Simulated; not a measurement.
**Charge state 0 of F_i (void) in SiC (P6_3mc)**

One charge state (0) of a interstitial in SiC (P6_3mc), run in a cell of 108 host atoms with 1 F put in.

Program: an electronic-structure code. Level of theory: plane-wave PAW DFT, r2SCAN; relaxation and single points of a defect supercell. Results are calculated unless marked as measured.

## (1) Set-up

The cell holds 109 atoms: 54 Si, 54 C and 1 F. Its edges and angles: a = 9.236 Å, b = 9.236 Å, c = 15.108 Å, α = 90.0°, β = 90.0°, γ = 120.0°. It derives from SiC (space group P6_3mc). Nearest the centre at fractional (0.111, 0.222, 0.437): F109 at 0.00 Å, Si5 at 2.01 Å, Si53 at 2.01 Å, Si17 at 2.01 Å, C8 at 2.01 Å, C56 at 2.01 Å, C20 at 2.01 Å, Si74 at 2.37 Å.

The host's dielectric constants go in as inputs: (7.09, 7.09, 7.35) for the electrons alone, (10.43, 10.43, 10.95) with the ions, computed on the host (DFPT, PBEsol, on the r2SCAN cell), and a cell off the functional's own equilibrium shifts the ionic part.

The cell's shortest repeat is 9.2 Å.

The run is spin-polarised, with the moment locked to 1 μB.

## (2) Relaxing the atoms, r2SCAN

Each atom starts 0.05 Å or so off its site in a random direction: a symmetric start keeps its symmetry, and would miss off-centre moves and Jahn–Teller distortions. Forces are taken at one point at (¼, ¼, ¼). The electron count is odd, so at least one spin is unpaired; this run locks the moment at 1 μB.

Input file q0_M1.relax/input.yaml:

```yaml
crystal:
  lattice:
    - [3.07866498, 0.0, 0.0]
    - [-1.53933249, 2.66620208, 0.0]
    - [0.0, 0.0, 15.1078644]
  atoms:
    - { symbol: Si, position: [0.33333333, 0.66666667, 0.8329854] }
    - { symbol: Si, position: [0.66666667, 0.33333333, 0.3329854] }
    - { symbol: Si, position: [0.66666667, 0.33333333, 0.66650102] }
    - { symbol: Si, position: [0.33333333, 0.66666667, 0.16650102] }
    - { symbol: Si, position: [0.0, 0.0, 0.49972248] }
    - { symbol: Si, position: [0.0, 0.0, 0.99972248] }
    - { symbol: C, position: [0.0, 0.0, 0.87436694] }
    - { symbol: C, position: [0.0, 0.0, 0.37436694] }
    - { symbol: C, position: [0.33333333, 0.66666667, 0.70799668] }
    - { symbol: C, position: [0.66666667, 0.33333333, 0.20799668] }
    - { symbol: C, position: [0.66666667, 0.33333333, 0.54152848] }
    - { symbol: C, position: [0.33333333, 0.66666667, 0.04152848] }
  supercell: [3, 3, 1]
  defects:
    - { interstitial: { symbol: F, position: [0.111111, 0.222222, 0.437048] } }
basis:
  ecutwfc: 500
  xc_grid: 2
hamiltonian:
  xc: r2scan
  pseudopotentials: { kind: paw, paw: { folder: soft_1 } }
kpoints:
  mp_grid: { grid: [1, 1, 1], shift: [0.25, 0.25, 0.25] }
magnetization:
  spin_polarized: true
  initial_magnetization: 1
  spin_locking: { lock_magnetization: hard }
scf:
  occupations: { method: fixed }
  max_iter: 60
output:
  forces: true
  charged_corrections:
    epsilon: [7.09, 7.09, 7.35]
    static_epsilon: [10.43, 10.43, 10.95]
relax:
  f_tol: 0.02
  max_steps: 80
  random_displacement: { amplitude: 0.05, seed: 6192 }
checkpoint:
  write: "../q0_M1.relax.run"
  compress: false
  write_wavefunctions: true
  write_every: 100000
```

The run is started by

```
dft run input.yaml --threads 4 --pin off --max-ram 15073MiB --backend cpu --events-out ev --progress --plain --runs-dir out
```

Numbers of over 12 decimals in the logs are rounded to 6 here.

The log of the run:

```text
[... repeated set-up lines and file paths are left out, and long positions are rounded to six places ...]
Warning: This run holds its total moment fixed (magnetization.spin_locking.lock_magnetization: hard) and mixes its density by anderson or broyden (scf.mixing.algorithm, typed or taken by auto). [...]
Engine: dft, aarch64-unknown-linux-gnu
Pseudopotentials: kind: paw
Pseudopotential: Si, paw, valence charge 4, recommended cutoff 500 eV (meta_gga), soft_1/Si.paw
Pseudopotential: C, paw, valence charge 4, recommended cutoff 500 eV (meta_gga), soft_1/C.paw
Pseudopotential: F, paw, valence charge 7, recommended cutoff 500 eV (meta_gga), soft_1/F.paw
Functional definition: r2SCAN
  parameter k0 = 0.174
  parameter k1 = 0.065
  parameter a1 = 4.9479
  exchange = r2scan_x(k0 = k0, k1 = k1, a1 = a1)
  correlation = r2scan_c
Crystal: 109 atoms, lattice volume = 1116.095 Å³
Basis set: ecut = 500 eV, 28399 PW (Γ), exchange–correlation on 144×144×240 points (8 copies of the dense FFT grid, shifted against one another)
Bands: 329, of which v1, the nominal top of the filled ones, is band 220 counted from 1 (219 counted from 0)
Symmetry: 1 space group operations
k-points: 1
Non-local potential: Si, projectors of the file, l = 0: 2, l = 1: 2, l = 2: 1
Non-local potential: C, projectors of the file, l = 0: 2, l = 1: 2, l = 2: 1
Non-local potential: F, projectors of the file, l = 0: 2, l = 1: 2, l = 2: 1
PAW form: soft (Blöchl's): semilocal exchange-correlation on the pseudo side does not see the compensation charge
PAW frozen core: Si, regenerated for the run's functional (the file was generated under x = pbe(κ = 0.804, μ = 0.219515), c = pbe(β = 0.066725))
PAW frozen core: C, regenerated for the run's functional (the file was generated under x = pbe(κ = 0.804, μ = 0.219515), c = pbe(β = 0.066725))
PAW frozen core: F, regenerated for the run's functional (the file was generated under x = pbe(κ = 0.804, μ = 0.219515), c = pbe(β = 0.066725))
PAW one-centre angular grid: Si, 302 points (default); XC on 160 Gauss nodes
PAW one-centre angular grid: C, 302 points (default); XC on 219 of its mesh's 2255 points in the sphere
PAW one-centre angular grid: F, 302 points (default); XC on 160 Gauss nodes
Initial density: superposition of atomic densities (chi_scale 0.1, normalization cell, long waves 20 % of neutral atoms (reshape's long-wave potential 1.20 eV rms, cloud 1.68 Å wide))
Starting moments: Σ|m| = 1 μB on 109 of 109 sites
Initial wavefunctions: pseudopotential atomic-orbital guess
Functional: x = r2scan, c = r2scan; τ floored in thin density (d = 2e-4 eV/Å³)
SCF iter   1: F=—  HF=-49044.070472 eV  |F-HF|=—  |Δ(HF+E_count)|=         —  Δρ=9.74e-2 (↑9.71e-2 ↓9.74e-2)  dr2=7.04e2  dr2_τ=9.21e0  dr2_m=5.83e-3  M=1.000 μB ∫|m|=1.001 μB  β_m=1.20  ethr=3.10e-3  ⟨swp⟩=5.0  Hψ=2238  notcnv=0  defer=214
preconditioner: auto → Resta (q_TF=auto, 2.335 Å⁻¹)  ε∞=3.9  [insulator: Δε(μ)=0.035 eV  Ē_g=13.698 eV  n_scr=244 (ndim 8)  ℏωp=23.3 eV  f_vac=0.000  ε∞_Penn≈3.9]
spin=Collinear: Resta preconditioning applied to the charge; magnetization (m = ρ↑ − ρ↓) channel mixes plain (no charge-response kernel on spin).
SCF iter   2: F=—  HF=-48957.807938 eV  |F-HF|=—  |Δ(HF+E_count)|=    8.63e1  Δρ=4.99e-2 (↑4.99e-2 ↓4.91e-2)  dr2=1.15e2  dr2_τ=1.74e0  dr2_m=2.81e-2  M=1.000 μB ∫|m|=1.076 μB  β_m=1.20  ethr=3.10e-3  ⟨swp⟩=5.0  Hψ=1906  notcnv=0  defer=214  κ⁻¹=1.0e0(r=1)
SCF iter   3: F=—  HF=-48940.044179 eV  |F-HF|=—  |Δ(HF+E_count)|=    1.78e1  Δρ=3.06e-2 (↑3.06e-2 ↓3.02e-2)  dr2=4.24e1  dr2_τ=1.89e-1  dr2_m=2.00e-2  M=1.000 μB ∫|m|=1.143 μB  β_m=1.20  ethr=3.10e-3  ⟨swp⟩=3.0  Hψ=1128  notcnv=0  defer=214  κ⁻¹=3.1e-2(r=2)
SCF iter   4: F=—  HF=-48935.835839 eV  |F-HF|=—  |Δ(HF+E_count)|=    4.21e0  Δρ=1.53e-2 (↑1.25e-2 ↓1.53e-2)  dr2=6.55e0  dr2_τ=5.54e-2  dr2_m=1.04e-1  M=1.000 μB ∫|m|=1.325 μB  β_m=1.20  ethr=3.10e-3  ⟨swp⟩=4.0  Hψ=1136  notcnv=0  defer=214  κ⁻¹=2.2e-3(r=3)
SCF iter   5: F=—  HF=-48935.745659 eV  |F-HF|=—  |Δ(HF+E_count)|=   9.02e-2  Δρ=8.74e-3 (↑8.74e-3 ↓8.05e-3)  dr2=2.02e0  dr2_τ=1.61e-2  dr2_m=2.57e-2  M=1.000 μB ∫|m|=1.163 μB  β_m=1.20  ethr=1.49e-3  ⟨swp⟩=2.5  Hψ=1008  notcnv=0  defer=214  κ⁻¹=1.1e-3(r=4)
SCF iter   6: F=—  HF=-48936.087148 eV  |F-HF|=—  |Δ(HF+E_count)|=   3.41e-1  Δρ=5.93e-3 (↑3.93e-3 ↓5.93e-3)  dr2=1.15e0  dr2_τ=1.05e-2  dr2_m=3.34e-2  M=1.000 μB ∫|m|=1.176 μB  β_m=1.20  ethr=4.59e-4  ⟨swp⟩=3.0  Hψ=1010  notcnv=0  defer=215  κ⁻¹=4.0e-4(r=5)
SCF iter   7: F=—  HF=-48936.053585 eV  |F-HF|=—  |Δ(HF+E_count)|=   3.36e-2  Δρ=3.02e-3 (↑2.56e-3 ↓3.02e-3)  dr2=3.73e-1  dr2_τ=2.38e-3  dr2_m=1.89e-3  M=1.000 μB ∫|m|=1.153 μB  β_m=1.20  ethr=2.61e-4  ⟨swp⟩=3.0  Hψ=800  notcnv=0  defer=215  κ⁻¹=1.3e-4(r=6)
SCF iter   8: F=—  HF=-48936.058978 eV  |F-HF|=—  |Δ(HF+E_count)|=   5.39e-3  Δρ=1.26e-3 (↑7.32e-4 ↓1.26e-3)  dr2=4.01e-2  dr2_τ=6.75e-4  dr2_m=6.38e-3  M=1.000 μB ∫|m|=1.184 μB  β_m=1.20  ethr=8.50e-5  ⟨swp⟩=3.0  Hψ=897  notcnv=0  defer=215  κ⁻¹=1.8e-5(r=7)
SCF iter   9: F=—  HF=-48936.063329 eV  |F-HF|=—  |Δ(HF+E_count)|=   4.35e-3  Δρ=5.43e-4 (↑5.43e-4 ↓4.91e-4)  dr2=8.11e-3  dr2_τ=1.08e-4  dr2_m=2.72e-4  M=1.000 μB ∫|m|=1.171 μB  β_m=1.20  ethr=9.14e-6  ⟨swp⟩=3.0  Hψ=897  notcnv=0  defer=215  κ⁻¹=3.7e-6(r=8)
SCF iter  10: F=—  HF=-48936.063972 eV  |F-HF|=—  |Δ(HF+E_count)|=   6.43e-4  Δρ=2.82e-4 (↑2.60e-4 ↓2.82e-4)  dr2=1.84e-3  dr2_τ=1.41e-5  dr2_m=2.78e-5  M=1.000 μB ∫|m|=1.170 μB  β_m=1.20  ethr=1.85e-6  ⟨swp⟩=2.5  Hψ=1102  notcnv=0  defer=215  κ⁻¹=8.1e-6(r=8)
SCF iter  11: F=—  HF=-48936.064415 eV  |F-HF|=—  |Δ(HF+E_count)|=   4.44e-4  Δρ=1.67e-4 (↑1.44e-4 ↓1.67e-4)  dr2=7.34e-4  dr2_τ=5.53e-6  dr2_m=2.23e-5  M=1.000 μB ∫|m|=1.169 μB  β_m=1.20  ethr=4.19e-7  ⟨swp⟩=2.0  Hψ=795  notcnv=0  defer=215  κ⁻¹=4.7e-6(r=8)
SCF iter  12: F=—  HF=-48936.064622 eV  |F-HF|=—  |Δ(HF+E_count)|=   2.07e-4  Δρ=3.57e-5 (↑2.78e-5 ↓3.57e-5)  dr2=2.81e-5  dr2_τ=3.48e-7  dr2_m=2.69e-6  M=1.000 μB ∫|m|=1.170 μB  β_m=1.20  ethr=1.67e-7  ⟨swp⟩=2.0  Hψ=857  notcnv=0  defer=215  κ⁻¹=6.0e-6(r=8)
SCF iter  13: F=—  HF=-48936.064634 eV  |F-HF|=—  |Δ(HF+E_count)|=   1.22e-5  Δρ=1.46e-5 (↑1.42e-5 ↓1.46e-5)  dr2=6.39e-6  dr2_τ=5.06e-8  dr2_m=7.31e-8  M=1.000 μB ∫|m|=1.170 μB  β_m=1.20  ethr=2.28e-9  ⟨swp⟩=4.0  Hψ=1872  notcnv=0  κ⁻¹=1.3e-6(r=8)
SCF iter  14: F=-48936.064634 eV  HF=-48936.064634 eV  |F-HF|=1.95e-7  |Δ(HF+E_count)|=   6.49e-8  Δρ=8.15e-6 (↑7.96e-6 ↓8.15e-6)  dr2=1.82e-6  dr2_τ=1.54e-8  dr2_m=3.33e-8  M=1.000 μB ∫|m|=1.170 μB  ethr=1.46e-9  ⟨swp⟩=3.0  Hψ=1526  notcnv=0
SCF 1 converged in 14 iterations: F = -48936.064634 eV  dr2 = 1.82e-6
  greatest PAW one-centre occupation: 0.950 electrons in one spin orbital (limit 2), on the F atom at site 108 (counted from 0), in its partial waves of l = 0
relax step   1: F+E_penalty+E_count = -48936.06463405 eV  Δ(F+E_penalty+E_count) = +0.000e0 eV  max|allowed force component| = 3.567e0 eV/Å  Δτ_max = 0.0000 Å  (14 SCF iters, dr2 threshold 1.00e-5 eV, accepted)
[... the SCF cycles and remarks between the steps are left out from here to the last step ...]
relax step   2: F+E_penalty+E_count = -48939.35466318 eV  Δ(F+E_penalty+E_count) = -3.290e0 eV  max|allowed force component| = 2.462e0 eV/Å  Δτ_max = 0.0944 Å  (10 SCF iters, dr2 threshold 1.00e-4 eV, accepted)
relax step   3: F+E_penalty+E_count = -48940.64625473 eV  Δ(F+E_penalty+E_count) = -1.292e0 eV  max|allowed force component| = 6.195e-1 eV/Å  Δτ_max = 0.2000 Å  (8 SCF iters, dr2 threshold 1.00e-4 eV, accepted)
relax step   4: F+E_penalty+E_count = -48940.68822664 eV  Δ(F+E_penalty+E_count) = -4.197e-2 eV  max|allowed force component| = 1.677e-1 eV/Å  Δτ_max = 0.0305 Å  (8 SCF iters, dr2 threshold 2.43e-5 eV, accepted)
relax step   5: F+E_penalty+E_count = -48940.68948965 eV  Δ(F+E_penalty+E_count) = -1.263e-3 eV  max|allowed force component| = 1.424e-1 eV/Å  Δτ_max = 0.0310 Å  (9 SCF iters, dr2 threshold 1.78e-6 eV, accepted)
relax step   6: F+E_penalty+E_count = -48940.69672689 eV  Δ(F+E_penalty+E_count) = -7.237e-3 eV  max|allowed force component| = 8.799e-3 eV/Å  Δτ_max = 0.0142 Å  (8 SCF iters, dr2 threshold 1.49e-6 eV, accepted)
iter 1 solved again at ethr=4.87e-11 eV; its pass at ethr=3.10e-3 eV (dr2=2.14e-7 eV) is discarded
SCF iter   1: F=—  HF=-48940.696727 eV  |F-HF|=—  |Δ(HF+E_count)|=         —  Δρ=2.60e-6 (↑2.57e-6 ↓2.60e-6)  dr2=2.14e-7  dr2_τ=1.59e-9  dr2_m=3.57e-9  M=1.000 μB ∫|m|=1.184 μB  β_m=1.20  ethr=4.87e-11  ⟨swp⟩=1.0  Hψ=1482  notcnv=0  defer=213
SCF iter   2: F=-48940.696727 eV  HF=-48940.696727 eV  |F-HF|=8.23e-8  |Δ(HF+E_count)|=   7.11e-8  Δρ=1.88e-6 (↑1.85e-6 ↓1.88e-6)  dr2=9.94e-8  dr2_τ=7.15e-10  dr2_m=2.30e-10  M=1.000 μB ∫|m|=1.184 μB  ethr=2.28e-11  ⟨swp⟩=2.0  Hψ=1706  notcnv=0
SCF 7 converged in 2 iterations: F = -48940.696727 eV  dr2 = 9.94e-8
relax step   7: F+E_penalty+E_count = -48940.69672695 eV  Δ(F+E_penalty+E_count) = -5.317e-8 eV  max|allowed force component| = 8.834e-3 eV/Å  Δτ_max = 0.0000 Å  (2 SCF iters, accepted)
NSCF: frozen V_eff on 1 k-points
the band table was solved once a step of the walk had ended and its energy, with any forces and stress, was formed, with the checks that follow a solve (3519 applications of the Hamiltonian). They found nothing against the state; [...]
iter 1 solved again at ethr=2.25e-11 eV; its pass at ethr=3.10e-3 eV (dr2=9.90e-8 eV) is discarded
SCF iter   1: F=—  HF=-48940.696727 eV  |F-HF|=—  |Δ(HF+E_count)|=         —  Δρ=1.88e-6 (↑1.85e-6 ↓1.88e-6)  dr2=9.91e-8  dr2_τ=7.15e-10  dr2_m=2.32e-10  M=1.000 μB ∫|m|=1.184 μB  β_m=1.20  ethr=2.25e-11  ⟨swp⟩=1.0  Hψ=1830  notcnv=0
SCF iter   2: F=-48940.696727 eV  HF=-48940.696727 eV  |F-HF|=5.83e-8  |Δ(HF+E_count)|=   4.41e-8  Δρ=1.40e-6 (↑1.40e-6 ↓1.40e-6)  dr2=5.05e-8  dr2_τ=3.81e-10  dr2_m=1.14e-11  M=1.000 μB ∫|m|=1.184 μB  ethr=2.25e-11  ⟨swp⟩=3.0  Hψ=1393  notcnv=0
SCF 8 converged in 2 iterations: F = -48940.696727 eV  dr2 = 5.05e-8
NSCF: frozen V_eff on 1 k-points
the band table was solved once a step of the walk had ended and its energy, with any forces and stress, was formed, with the checks that follow a solve (2135 applications of the Hamiltonian). They found nothing against the state; [...]
SCF converged after 2 iterations
Stability not checked: this state was not tested for a lower state beside it, because the mixer in use, unlike msr1, does not test its closes by its own steps (another_mixer; see scf.mixing.algorithm and scf.lower_state_search)
Magnetization: 1.0000 μB (220.0000 up, 219.0000 down)
Absolute magnetization: 1.1881 μB (∫|ρ↑−ρ↓|, with the PAW one-centre terms)
Spin contamination: 0.0007 ħ² per cell (⟨S²⟩ above its minimum at these occupations)
Per-site moments (μB) at R_I (Å): [(0.000132295, 0.776426), (0.00051572, 0.777922), (0.000991179, 0.761296), [... 106 left out ...]
Free energy (F): -48940.696727 eV
Harris-Foulkes:  -48940.696727 eV  (|F-HF|=5.83e-8)
Internal energy: -48940.696727 eV  (E = F + TS)
E sigma→0 (E₀):  -48940.696727 eV
Fermi energy:    9.205724 (↑ 9.205724, ↓ 9.145069) eV
--- Per-component energies (eV) ---
  E_band       = 1372.978406
  E_kinetic    = 7424.178805
  E_local      = -6014.483042  (includes V_loc(G=0)·N_el)
  E_nonlocal   = 2470.137080
  E_hartree    = 2125.882659
  E_xc         = -5558.258712
  E_vxc        = -6479.366436  (∫ρ·V_xc dr)
  E_paw        = -33683.523970  (= ΣΔE_a)
  E_vpaw       = -583.161007  (= ΣTr[D̂ρ^β])
  E_aug_tail   = 0.001101  (compensation charges beyond the density's cutoff)
  E_vtau       = 303.906617  (kinetic-family band-sum trace: ∫τ·v_τ [+ j·A + Jᵃ·Aᵃ] dr)
  E_ewald      = -15699.134079
  E_core_change = -5.496569  (= ΣΔE_core)
  E_smearing   = -0.000000  (= −TS)
  E_closure    = 0.000000  (closes the sum)
  Σ components = -48940.696727   (vs F -48940.696727, Δ=0.00e0)
--- Forces (eV/Å), atoms counted from 1 ---
  atom   1  Si    -0.00049362     0.00152309    -0.00119787
  atom   2  Si    -0.00245276     0.00069292     0.00411556
  [... 2 atoms left out ...]
  atom   5  Si     0.00452438    -0.00511536     0.00238364
  [... 2 atoms left out ...]
  atom   8  C      0.00377411     0.00386059    -0.00132842
  [... 5 atoms left out ...]
  atom  14  Si    -0.00467659     0.00024926     0.00190861
  [... 2 atoms left out ...]
  atom  17  Si     0.00886733    -0.00345567    -0.00195878
  [... 2 atoms left out ...]
  atom  20  C     -0.00030769     0.00331209    -0.00713450
  [... 32 atoms left out ...]
  atom  53  Si     0.00369780     0.00582989     0.00137337
  [... 2 atoms left out ...]
  atom  56  C     -0.00474753    -0.00544861     0.00484671
  [... 17 atoms left out ...]
  atom  74  Si    -0.00256189     0.00152595     0.00080289
  [... 34 atoms left out ...]
  atom 109  F     -0.00745468     0.00070680    -0.00426883
  max |Σ_I F_I| component: 4.90e-2 eV/Å
--- Band table (eV) ---
  k-point 0 ↑: bands = ["-17.8113", "-6.3961", "-6.0779", "-5.9324", [... 321 left out ...] "18.1866", "18.2323", "18.2770", "18.3053"]
  k-point 0 ↓: bands = ["-17.7917", "-6.3845", "-6.0626", "-5.9196", [... 321 left out ...] "18.1975", "18.2427", "18.2873", "18.3152"]
--- Relaxed structure (7 steps of the walk, 7 accepted, 0 SCFs on fresh bases) ---
  F+E_penalty+E_count = -48940.69672695 eV   max|allowed force component| = 8.834e-3 eV/Å
  atoms:
    - { symbol: Si, position: [0.112309, 0.221110, 0.832991] }
    - { symbol: Si, position: [0.222127, 0.111494, 0.332061] }
    [... 2 atoms left out ...]
    - { symbol: Si, position: [0.001374, 0.003084, 0.499468] }
    [... 2 atoms left out ...]
    - { symbol: C, position: [-0.004968, -0.007861, 0.370940] }
    [... 5 atoms left out ...]
    - { symbol: Si, position: [0.222204, 0.446084, 0.332277] }
    [... 2 atoms left out ...]
    - { symbol: Si, position: [0.000919, 0.332559, 0.499900] }
    [... 2 atoms left out ...]
    - { symbol: C, position: [-0.004510, 0.338368, 0.371184] }
    [... 32 atoms left out ...]
    - { symbol: Si, position: [0.329268, 0.331823, 0.499743] }
    [... 2 atoms left out ...]
    - { symbol: C, position: [0.340839, 0.338522, 0.370785] }
    [... 17 atoms left out ...]
    - { symbol: Si, position: [0.887767, 0.111496, 0.332200] }
    [... 34 atoms left out ...]
    - { symbol: F, position: [0.110147, 0.222137, 0.457659] }
```

Wall time 9.4 min (4 threads of Arm Neoverse V1, shared host); peak memory 5.3 GiB.

The steps of the relaxation:

| step | energy less that of the first step (eV) | largest force component (eV/Å) |
| --- | --- | --- |
| 1 | 0.0000 | 3.5669 |
| 2 | -3.2900 | 2.4616 |
| 3 | -4.5816 | 0.6195 |
| 4 | -4.6236 | 0.1677 |
| 5 | -4.6249 | 0.1424 |
| 6 | -4.6321 | 0.0088 |
| 7 | -4.6321 | 0.0088 |

The atoms that moved most (Å, from the sites as typed, ahead of the random displacement, the mean shift of all atoms taken out):

| atom | dx | dy | dz | length |
| --- | --- | --- | --- | --- |
| F109 | -0.012 | 0.001 | 0.310 | 0.310 |
| C83 | -0.083 | -0.028 | 0.064 | 0.108 |
| C23 | -0.014 | 0.085 | 0.065 | 0.108 |
| C20 | -0.068 | 0.042 | -0.049 | 0.094 |
| C11 | 0.058 | -0.032 | 0.062 | 0.091 |
| C56 | 0.042 | 0.044 | -0.055 | 0.082 |
| C8 | -0.013 | -0.061 | -0.053 | 0.082 |
| Si86 | -0.032 | 0.021 | -0.029 | 0.048 |

The largest force component ends at 0.0088 eV/Å, within the tolerance of 0.02 eV/Å. The energy fell by 4.63 eV, counted from the randomly displaced start.

Neighbours of F109 at the end:

| atom | distance (Å) |
| --- | --- |
| Si5 | 1.863 |
| Si53 | 1.864 |
| Si17 | 1.869 |
| C8 | 2.258 |
| C20 | 2.262 |
| C56 | 2.264 |
| C11 | 2.282 |
| C83 | 2.283 |
| C23 | 2.289 |

(Continued in part 2 of 2.)

[Logs are printed without paths, hosts, clocks, repeated set-up lines and the standing remarks that a program may print on its own settings, such as how far it seeks lower states.]

[Hosts, paths, dates, database ids (printed as entryN), source tags and the programs' standing remarks are cut or masked in the printed files.]

[A defect's name tells the site on which it was built; relaxed atoms can leave that site.]

[For some hosts the program warned that the k-mesh of the response run may be too coarse for force constants and the static dielectric constant; such warnings are not shown here.]
